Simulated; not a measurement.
**Optical spectrum of Ga, level by level**

How far do the settings move the optical read-outs of Ga?

Method: DFT, PBE, plane-wave PAW, default files, scalar-relativistic, independent-particle optical response without local fields.

## 1. Set-up

Symmetry: Cmce, No. 64, orthorhombic system. Conventional cell: a = 4.523 Å, b = 7.661 Å, c = 4.524 Å, α = 90.00°, β = 90.00°, γ = 90.00°. Ga has 5 Ga at 2.48 to 2.73 Å nearest.

## 2. Spectrum

The spectrum is a sum over vertical transitions between filled and empty bands at the fixed density, so many empty bands are needed.

Input file input.yaml:

```yaml
crystal:
  lattice:
    - [2.2615, -3.8305, 0.0]
    - [2.2615, 3.8305, 0.0]
    - [0.0, 0.0, 4.524]
  atoms:
    - { symbol: Ga, position: [0.3451, 0.6549, 0.419] }
    - { symbol: Ga, position: [0.1549, 0.8451, 0.919] }
    - { symbol: Ga, position: [0.6549, 0.3451, 0.581] }
    - { symbol: Ga, position: [0.8451, 0.1549, 0.081] }
kpoints:
  mp_grid: { grid: [8, 8, 7] }
scf:
  occupations: { method: fermi_dirac, width: 0.05 }
hamiltonian:
  xc: pbe
  pseudopotentials: { kind: paw }
output:
  optics:
    e_range: [0, 20]
    de: 0.05
    sigma: 0.15
    drude_damping: 0.03
    nscf_kmesh: { grid: [10, 10, 8] }
    bands: { spectra_wanted_up_to: 20 }
```

Run with:

```sh
> dft run input.yaml --threads 4 --pin off --max-ram 8192MiB --backend cpu --events-out ev --progress --plain --runs-dir out
```

Numbers of over 12 decimals in the logs are rounded to 6 here.

The program printed:

```text
[...]
Crystal: 4 atoms, lattice volume = 78.380 Å³
Basis set: ecut = 420 eV, 1517 PW (Γ)
Bands: 32, of which v1, the nominal top of the filled ones, is band 26 counted from 1 (25 counted from 0)
[...]
Space group: Cmce (ITA 64), of the structure as read, at distance tolerance 4.3e-5 Å
k-points: 84 of 448
[...]
SCF 1 converged in 10 iterations: F = -15132.060612 eV  dr2 = 4.41e-12
[...]
SCF converged after 10 iterations
Free energy (F): -15132.060612 eV
[...]
Fermi energy:    9.095393 eV
[...]
(head of the table of spectra)
# intraband_term = drude
# n_periodic_directions = 3
# eps1_interband_at_0(xx yy zz xy xz yz) = 546.620970 152.988020 192.515091 0.000000 0.000000 0.000000
# eps1_interband_at_0_completed(xx yy zz) = 546.700344 153.067508 192.594505
# k_sum = mesh_cells
# eps2_relative_error = 0.0016
# drude_weight_relative_error = 0.0071
# eps1_interband_at_0_relative_error = 0.0200
# f_sum_interband_n_eff(xx yy zz) = 14.692686 18.113683 17.108233
# f_sum_interband_n_eff_momentum_only(xx yy zz) = 11.745099 14.737186 13.681779
# fermi_ev = 9.045352
# fermi_mp_grid = 10 10 8
# fermi_mp_shift = 0 0 0
# occupation_method = fermi_dirac
# smearing_width_ev = 5e-2
# drude_damping_ev = 3e-2
# drude_plasma_energy_squared_ev2(xx yy zz xy xz yz) = 70.512523 9.860462 27.906766 0.000000 0.000000 0.000000
# drude_plasma_energy_ev(xx yy zz) = 8.397174 3.140137 5.282686
# f_sum_intraband_n_eff(xx yy zz) = 4.008264 0.560515 1.586352
# f_sum_n_eff(xx yy zz) = 18.700950 18.674198 18.694585 of n_electrons = 52.000000
```

It took 4.2 min on 4 threads of Arm Neoverse V1, shared host; peak memory 2.6 GiB; 16 min of CPU time.

Numbers from this step:

* main peak of the optical conductivity above 1 eV, first axis: 2.079 eV
* centre of weight of the strongest loss peak in the window: 13.16 eV
* Drude plasma energy, first axis: 8.397 eV
* bands summed: 72
* spectra valid up to: 30.45 eV
* program's estimate of the k-sum error in Im epsilon: 0.16 %
* electrons in the f-sum: 18.70

The Im ε has structure finer than the step of the table below, so its rows give means over 0.5 eV, whole bins alone (the curve runs from 0.3 to 20 eV). Peaks (eV: height): E ∥ x 2.05: 42.6; E ∥ y 2.05: 81.6; E ∥ z 2.05: 79.3.

Table of Im ε by photon energy; means over each step:

```csv
photon energy (eV),E ∥ x,E ∥ y,E ∥ z
1.0,50.6,35.9,45.9
1.5,29.3,41.4,45.6
2.0,36.7,67.2,68.0
2.5,21.1,34.5,33.1
3.0,10.9,21.6,17.2
3.5,7.21,13.1,10.4
4.0,5.10,8.81,6.69
4.5,3.40,6.19,4.79
5.0,2.37,4.31,3.18
5.5,1.75,2.93,2.36
6.0,1.29,2.22,1.73
6.5,1.000,1.75,1.32
7.0,0.744,1.34,0.978
7.5,0.583,0.999,0.786
8.0,0.497,0.817,0.656
8.5,0.461,0.718,0.516
9.0,0.378,0.599,0.426
9.5,0.290,0.489,0.337
10.0,0.215,0.399,0.268
10.5,0.179,0.319,0.218
11.0,0.158,0.283,0.185
11.5,0.147,0.219,0.166
12.0,0.130,0.175,0.138
12.5,0.113,0.152,0.119
13.0,0.102,0.131,0.108
13.5,0.0939,0.119,0.104
14.0,0.0871,0.107,0.0939
14.5,0.0929,0.113,0.103
15.0,0.152,0.205,0.199
15.5,0.239,0.286,0.278
16.0,0.295,0.323,0.311
16.5,0.247,0.271,0.271
17.0,0.221,0.255,0.258
17.5,0.257,0.275,0.258
18.0,0.256,0.270,0.244
18.5,0.254,0.272,0.234
19.0,0.254,0.266,0.247
19.5,0.267,0.259,0.255
```

## 3. Functional LDA

Another local or semilocal functional on the same cell shows how much of the result is the choice of functional.

This step: DFT, LDA, plane-wave PAW, default files, scalar-relativistic, independent-particle optical response without local fields.

Changes to input.yaml since step 2:

```diff
@@ -15,3 +15,3 @@
 hamiltonian:
-  xc: pbe
+  xc: lda
   pseudopotentials: { kind: paw }
```

The program printed:

```text
[...]
Crystal: 4 atoms, lattice volume = 78.380 Å³
Basis set: ecut = 420 eV, 1517 PW (Γ)
Bands: 32, of which v1, the nominal top of the filled ones, is band 26 counted from 1 (25 counted from 0)
[...]
k-points: 84 of 448
[...]
SCF 1 converged in 10 iterations: F = -14827.855456 eV  dr2 = 4.78e-12
[...]
SCF converged after 10 iterations
Free energy (F): -14827.855456 eV
[...]
Fermi energy:    8.734758 eV
[...]
(head of the table of spectra)
# intraband_term = drude
# n_periodic_directions = 3
[...]
# eps1_interband_at_0_completed(xx yy zz) = 579.577203 159.903340 195.793041
# k_sum = mesh_cells
# eps2_relative_error = 0.0018
# drude_weight_relative_error = 0.0069
# eps1_interband_at_0_relative_error = 0.0206
# f_sum_interband_n_eff(xx yy zz) = 14.763925 18.122351 17.123321
# f_sum_interband_n_eff_momentum_only(xx yy zz) = 11.761112 14.798473 13.743182
# fermi_ev = 8.681810
# fermi_mp_grid = 10 10 8
# fermi_mp_shift = 0 0 0
# occupation_method = fermi_dirac
# smearing_width_ev = 5e-2
# drude_damping_ev = 3e-2
[...]
# drude_plasma_energy_ev(xx yy zz) = 8.362016 3.205420 5.315934
# f_sum_intraband_n_eff(xx yy zz) = 3.974771 0.584063 1.606384
# f_sum_n_eff(xx yy zz) = 18.738696 18.706415 18.729705 of n_electrons = 52.000000
```

Wall time 4.2 min (4 threads); peak memory 2.6 GiB; 16 min of CPU time.

Numbers from this step:

```
main peak of the optical conductivity above 1 eV, first axis : 2.035 eV
centre of weight of the strongest loss peak in the window    : 13.13 eV
Drude plasma energy, first axis                              : 8.362 eV
spectra valid up to                                          : 30.48 eV
program's estimate of the k-sum error in Im epsilon          : 0.18 %
electrons in the f-sum                                       : 18.74
```

The Im ε, E ∥ x has structure finer than the step of the table below, so its rows give means over 1 eV, whole bins alone (the curve runs from 0.3 to 20 eV). Peaks (eV: height): base run 2.0: 42.6; functional LDA 2.0: 42.8.

The runs together, line E ∥ x. Table of Im ε, E ∥ x by photon energy; means over each step:

```csv
photon energy (eV),base run,functional LDA
1,56.7,56.5
2,31.6,31.6
3,11.5,11.2
4,5.13,5.04
5,2.42,2.42
6,1.32,1.33
7,0.756,0.763
8,0.505,0.518
9,0.380,0.381
10,0.221,0.222
11,0.160,0.162
12,0.130,0.131
13,0.102,0.105
14,0.0874,0.0902
15,0.154,0.152
16,0.281,0.287
17,0.230,0.232
18,0.259,0.263
19,0.256,0.260
```

The conductivity's main peak above 1 eV goes from 2.08 to 2.04 eV, the Drude plasma energy along the first axis goes from 8.40 to 8.36 eV and the centre of weight of the strongest loss peak goes from 13.2 to 13.1 eV, at about the same cost.

## 4. Functional r2SCAN

r2SCAN is a meta-GGA; through the kinetic-energy density it tends to open gaps somewhat over a GGA.

This step: DFT, r2SCAN, plane-wave PAW, default files, scalar-relativistic, independent-particle optical response without local fields.

Changes to input.yaml since step 3:

```diff
@@ -15,3 +15,3 @@
 hamiltonian:
-  xc: lda
+  xc: r2scan
   pseudopotentials: { kind: paw }
```

The program printed:

```text
[...]
Crystal: 4 atoms, lattice volume = 78.380 Å³
Basis set: ecut = 500 eV, 1997 PW (Γ), exchange–correlation on 144×144×144 points (64 copies of the dense FFT grid, shifted against one another)
Bands: 32, of which v1, the nominal top of the filled ones, is band 26 counted from 1 (25 counted from 0)
[...]
k-points: 84 of 448
[...]
SCF 1 converged in 11 iterations: F = -15161.056066 eV  dr2 = 7.52e-13
[...]
SCF converged after 11 iterations
Free energy (F): -15161.056066 eV
[...]
Fermi energy:    8.970203 eV
[...]
(head of the table of spectra)
# intraband_term = drude
# n_periodic_directions = 3
[...]
# eps1_interband_at_0_completed(xx yy zz) = 491.696284 106.659074 150.541239
# k_sum = mesh_cells
# eps2_relative_error = 0.0013
# drude_weight_relative_error = 0.0126
# eps1_interband_at_0_relative_error = 0.0273
# f_sum_interband_n_eff(xx yy zz) = 15.568818 19.067144 18.030571
# f_sum_interband_n_eff_momentum_only(xx yy zz) = 11.121048 14.003695 13.067110
# fermi_ev = 8.923092
# fermi_mp_grid = 10 10 8
# fermi_mp_shift = 0 0 0
# occupation_method = fermi_dirac
# smearing_width_ev = 5e-2
# drude_damping_ev = 3e-2
[...]
# drude_plasma_energy_ev(xx yy zz) = 8.399120 2.926960 5.213396
# f_sum_intraband_n_eff(xx yy zz) = 4.010123 0.486994 1.545010
# f_sum_n_eff(xx yy zz) = 19.578941 19.554138 19.575581 of n_electrons = 52.000000
```

It took 5.4 min on 4 threads; peak memory 3.1 GiB; 21 min of CPU time.

Numbers from this step:

| Property | Result |
| --- | --- |
| main peak of the optical conductivity above 1 eV, first axis | 2.393 eV |
| centre of weight of the strongest loss peak in the window | 13.64 eV |
| Drude plasma energy, first axis | 8.399 eV |
| spectra valid up to | 32.08 eV |
| program's estimate of the k-sum error in Im epsilon | 0.13 % |
| electrons in the f-sum | 19.58 |

The Im ε, E ∥ x has structure finer than the step of the table below, so its rows give means over 0.5 eV, whole bins alone (the curve runs from 0.3 to 20 eV). Peaks (eV: height): base run 2.05: 42.6; functional r2SCAN 2.35: 36.5.

The runs together, line E ∥ x. The Im ε, E ∥ x by photon energy; means over each step:

```csv
photon energy (eV),base run,functional r2SCAN
1.0,50.6,53.3
1.5,29.3,30.5
2.0,36.7,24.9
2.5,21.1,29.8
3.0,10.9,13.4
3.5,7.21,8.75
4.0,5.10,6.15
4.5,3.40,4.40
5.0,2.37,2.94
5.5,1.75,2.16
6.0,1.29,1.60
6.5,1.000,1.21
7.0,0.744,0.950
7.5,0.583,0.709
8.0,0.497,0.556
8.5,0.461,0.478
9.0,0.378,0.457
9.5,0.290,0.391
10.0,0.215,0.303
10.5,0.179,0.223
11.0,0.158,0.181
11.5,0.147,0.163
12.0,0.130,0.152
12.5,0.113,0.139
13.0,0.102,0.121
13.5,0.0939,0.108
14.0,0.0871,0.0982
14.5,0.0929,0.0900
15.0,0.152,0.0936
15.5,0.239,0.138
16.0,0.295,0.187
16.5,0.247,0.279
17.0,0.221,0.262
17.5,0.257,0.207
18.0,0.256,0.230
18.5,0.254,0.246
19.0,0.254,0.245
19.5,0.267,0.234
```

The conductivity's main peak above 1 eV goes from 2.08 to 2.39 eV, the Drude plasma energy along the first axis stays at 8.40 eV and the centre of weight of the strongest loss peak goes from 13.2 to 13.6 eV, at 1.3 times the base run's time.

## 5. Spin-orbit coupling

Does spin-orbit coupling matter here? It needs spinor wave functions, so it costs several times more.

This step: DFT, PBE, plane-wave PAW, default files, with spin-orbit coupling, independent-particle optical response without local fields.

Changes to input.yaml since step 4:

```diff
@@ -15,4 +15,7 @@
 hamiltonian:
-  xc: r2scan
-  pseudopotentials: { kind: paw }
+  xc: pbe
+  pseudopotentials: { kind: paw_fr }
+magnetization:
+  noncollinear: true
+  spin_orbit: true
 output:
```

The program printed:

```text
Engine: dft, aarch64-unknown-linux-gnu
Pseudopotentials: kind: paw_fr
Pseudopotential: Ga, paw_fr, valence charge 13, recommended cutoff 420 eV (normal), Ga.paw#standard-fr
Functional definition: PBE
  parameter kappa = 0.804
  parameter beta = 0.066725
  exchange = pbe_x(kappa = kappa, mu = beta*pi^2/3)
  correlation = pbe_c(beta = beta)
non-collinear run that drives no moment, with spin-orbit: no starting moment large enough to seed its density (crystal.atoms[].spin), no starting occupations that ask for one, no magnetisation constraint and no magnetic field, so the semilocal B_xc is pinned to zero
Crystal: 4 atoms, lattice volume = 78.380 Å³
Basis set: ecut = 420 eV, 1517 PW (Γ)
Bands: 64, of which v1, the nominal top of the filled ones, is band 52 counted from 1 (51 counted from 0)
Symmetry: 8 space group operations + 8 with time reversal
Magnetic group: BNS 64.470 (UNI 568), of the structure as read, at distance tolerance 4.3e-5 Å
k-points: 84 of 448
Projection manifold: j_resolved (fully-relativistic pseudo-atomic orbitals)
Non-local potential: Ga, projectors of the file, l = 0: 2, l = 1: 4, l = 2: 6, l = 3: 2
PAW form: soft (Blöchl's): semilocal exchange-correlation on the pseudo side does not see the compensation charge
PAW one-centre angular grid: Ga, 590 points (default); XC on 64 Gauss nodes
Initial density: superposition of atomic densities (chi_scale 0.1, normalization cell)
Initial wavefunctions: pseudopotential atomic-orbital guess
Functional: x = pbe(κ = 0.804, μ = 0.219515), c = pbe(β = 0.066725)
SCF iter   1: F=—  HF=-15132.472821 eV  |F-HF|=—  |Δ(HF+E_count)|=         —  Δρ=2.76e-2  dr2=4.60e-1  dr2_m=0.00e0 (ungated)  ethr=3.10e-3  |M|=0.00e0 ∫|m|=0.00e0 μB  |m|>n=0.0e0 m-floor=0.0e0 τ_xc=0.0e0  β_m=0.30  ⟨swp⟩=5.8  Hψ=11166  notcnv=0  defer=24
preconditioner: auto → Kerker (q_TF=auto, 2.548 Å⁻¹)  [metal: Δε(μ)=0.045 eV  Ē_g=15.615 eV  σ=0.050 eV  W_gap=0.21  n_scr=20 (ndim 8)  ℏωp=30.2 eV  f_vac=0.000  D(μ)=0.92/eV (n_scr^D=2)]
spin=Noncollinear: Kerker preconditioning applied to the charge; magnetization (m_x, m_y, m_z) channels mix plain (no charge-response kernel on spin).
SCF iter   2: F=—  HF=-15132.406321 eV  |F-HF|=—  |Δ(HF+E_count)|=   6.65e-2  Δρ=2.16e-2  dr2=2.64e-1  dr2_m=0.00e0 (ungated)  ethr=8.85e-4  |M|=0.00e0 ∫|m|=0.00e0 μB  |m|>n=0.0e0 m-floor=0.0e0 τ_xc=0.0e0  β_m=0.61  ⟨swp⟩=2.0  Hψ=3422  notcnv=0  defer=330
SCF iter   3: F=—  HF=-15132.384361 eV  |F-HF|=—  |Δ(HF+E_count)|=   2.20e-2  Δρ=7.02e-3  dr2=3.49e-2  dr2_m=0.00e0 (ungated)  ethr=5.08e-4  |M|=0.00e0 ∫|m|=0.00e0 μB  |m|>n=0.0e0 m-floor=0.0e0 τ_xc=0.0e0  β_m=0.61  ⟨swp⟩=2.0  Hψ=2834  notcnv=0  defer=334
SCF iter   4: F=—  HF=-15132.381457 eV  |F-HF|=—  |Δ(HF+E_count)|=   2.90e-3  Δρ=1.63e-3  dr2=3.22e-3  dr2_m=0.00e0 (ungated)  ethr=6.70e-5  |M|=0.00e0 ∫|m|=0.00e0 μB  |m|>n=0.0e0 m-floor=0.0e0 τ_xc=0.0e0  β_m=0.80  ⟨swp⟩=2.0  Hψ=5042  notcnv=0  defer=334
SCF iter   5: F=—  HF=-15132.381523 eV  |F-HF|=—  |Δ(HF+E_count)|=   6.61e-5  Δρ=4.33e-4  dr2=3.18e-4  dr2_m=0.00e0 (ungated)  ethr=6.18e-6  |M|=0.00e0 ∫|m|=0.00e0 μB  |m|>n=0.0e0 m-floor=0.0e0 τ_xc=0.0e0  β_m=0.90  ⟨swp⟩=2.0  Hψ=3030  notcnv=0  defer=334
SCF iter   6: F=—  HF=-15132.381585 eV  |F-HF|=—  |Δ(HF+E_count)|=   6.19e-5  Δρ=1.99e-4  dr2=5.46e-5  dr2_m=0.00e0 (ungated)  ethr=6.11e-7  |M|=0.00e0 ∫|m|=0.00e0 μB  |m|>n=0.0e0 m-floor=0.0e0 τ_xc=0.0e0  β_m=0.95  ⟨swp⟩=3.0  Hψ=4772  notcnv=0  defer=334
SCF iter   7: F=—  HF=-15132.381591 eV  |F-HF|=—  |Δ(HF+E_count)|=   6.02e-6  Δρ=4.29e-5  dr2=1.40e-6  dr2_m=0.00e0 (ungated)  ethr=1.05e-7  |M|=0.00e0 ∫|m|=0.00e0 μB  |m|>n=0.0e0 m-floor=0.0e0 τ_xc=0.0e0  β_m=0.98  ⟨swp⟩=2.0  Hψ=4710  notcnv=0  defer=334
SCF iter   8: F=—  HF=-15132.381596 eV  |F-HF|=—  |Δ(HF+E_count)|=   5.09e-6  Δρ=1.27e-5  dr2=9.09e-8  dr2_m=0.00e0 (ungated)  ethr=2.70e-9  |M|=0.00e0 ∫|m|=0.00e0 μB  |m|>n=0.0e0 m-floor=0.0e0 τ_xc=0.0e0  β_m=0.99  ⟨swp⟩=2.0  Hψ=4718  notcnv=0  defer=334
SCF iter   9: F=—  HF=-15132.381596 eV  |F-HF|=—  |Δ(HF+E_count)|=   7.42e-8  Δρ=2.11e-6  dr2=3.41e-9  dr2_m=0.00e0 (ungated)  ethr=1.75e-10  |M|=0.00e0 ∫|m|=0.00e0 μB  |m|>n=0.0e0 m-floor=0.0e0 τ_xc=0.0e0  β_m=0.99  ⟨swp⟩=2.0  Hψ=3033  notcnv=0  defer=334
SCF iter  10: F=—  HF=-15132.381596 eV  |F-HF|=—  |Δ(HF+E_count)|=   2.58e-9  Δρ=5.14e-7  dr2=2.42e-10  dr2_m=0.00e0 (ungated)  ethr=6.55e-12  |M|=0.00e0 ∫|m|=0.00e0 μB  |m|>n=0.0e0 m-floor=0.0e0 τ_xc=0.0e0  β_m=1.00  ⟨swp⟩=2.0  Hψ=3027  notcnv=0  defer=334
SCF iter  11: F=—  HF=-15132.381596 eV  |F-HF|=—  |Δ(HF+E_count)|=  1.89e-10  Δρ=1.39e-7  dr2=1.57e-11  dr2_m=0.00e0 (ungated)  ethr=1.00e-12  |M|=0.00e0 ∫|m|=0.00e0 μB  |m|>n=0.0e0 m-floor=0.0e0 τ_xc=0.0e0  β_m=1.00  ⟨swp⟩=2.0  Hψ=3004  notcnv=0  defer=334
SCF iter  12: F=-15132.381596 eV  HF=-15132.381596 eV  |F-HF|=1.82e-12  |Δ(HF+E_count)|=  5.46e-12  Δρ=4.00e-8  dr2=1.02e-12  dr2_m=0.00e0 (ungated)  ethr=1.00e-12  |M|=0.00e0 ∫|m|=0.00e0 μB  |m|>n=0.0e0 m-floor=0.0e0 τ_xc=0.0e0  ⟨swp⟩=7.1  Hψ=7073  notcnv=0
SCF 1 converged in 12 iterations: F = -15132.381596 eV  dr2 = 1.02e-12
[...]
NSCF: frozen V_eff on 155 k-points
```

Elapsed: 18 min, on 4 threads; peak memory 5.6 GiB.

The run was cut off at the time limit after its SCF cycle had converged; no result of it is taken.

## 6. Cost and result

Missteps, static runs and runs along another axis are left out of this table.

Times are for 4 threads of Arm Neoverse V1, shared host. Results by setting:

```csv
no.,run,"main peak of the optical conductivity above 1 eV, first axis (eV)",centre of weight of the strongest loss peak in the window (eV),"Drude plasma energy, first axis (eV)",time,memory (GiB)
1,spectrum,2.079,13.16,8.397,4.2 min,2.6
2,functional LDA,2.035,13.13,8.362,4.2 min,2.6
3,functional r2SCAN,2.393,13.64,8.399,5.4 min,3.1
```

## 7. Summary of results

```
main peak of the optical conductivity above 1 eV, first axis          : 2.08 eV
Drude plasma energy, first axis                                       : 8.40 eV
centre of weight of the strongest loss peak in the window, first axis : 13.2 eV
```

The Drude plasma energy along the first axis changes by under 1 % in “functional LDA” and “functional r2SCAN”. Along x the bare Drude plasma energy is 8.4 eV; Re ε first rises through zero at 13.14 eV, higher, since interband strength adds to the carriers'. In the base run ε includes the program's bounded estimate of what the bands above those summed add. The carriers' damping of 0.03 eV is typed, not computed; at 0.8 eV the carriers give 6 % of Im ε along the first axis; the rest comes from the sum over bands, which at low energy also holds close bands and the noise of the mesh. The Fermi-Dirac width of 0.05 eV acts as an electron temperature of 580 K in the carriers' term. Besides steps told in other documents, this task had 1 step that ran out of time; those not told in a step above aren't shown.

[Logs are printed without paths, hosts, clocks, repeated set-up lines and the standing remarks that a program may print on its own settings, such as how far it seeks lower states.]

[Hosts, paths, dates, database ids (printed as entryN), source tags and the programs' standing remarks are cut or masked in the printed files.]
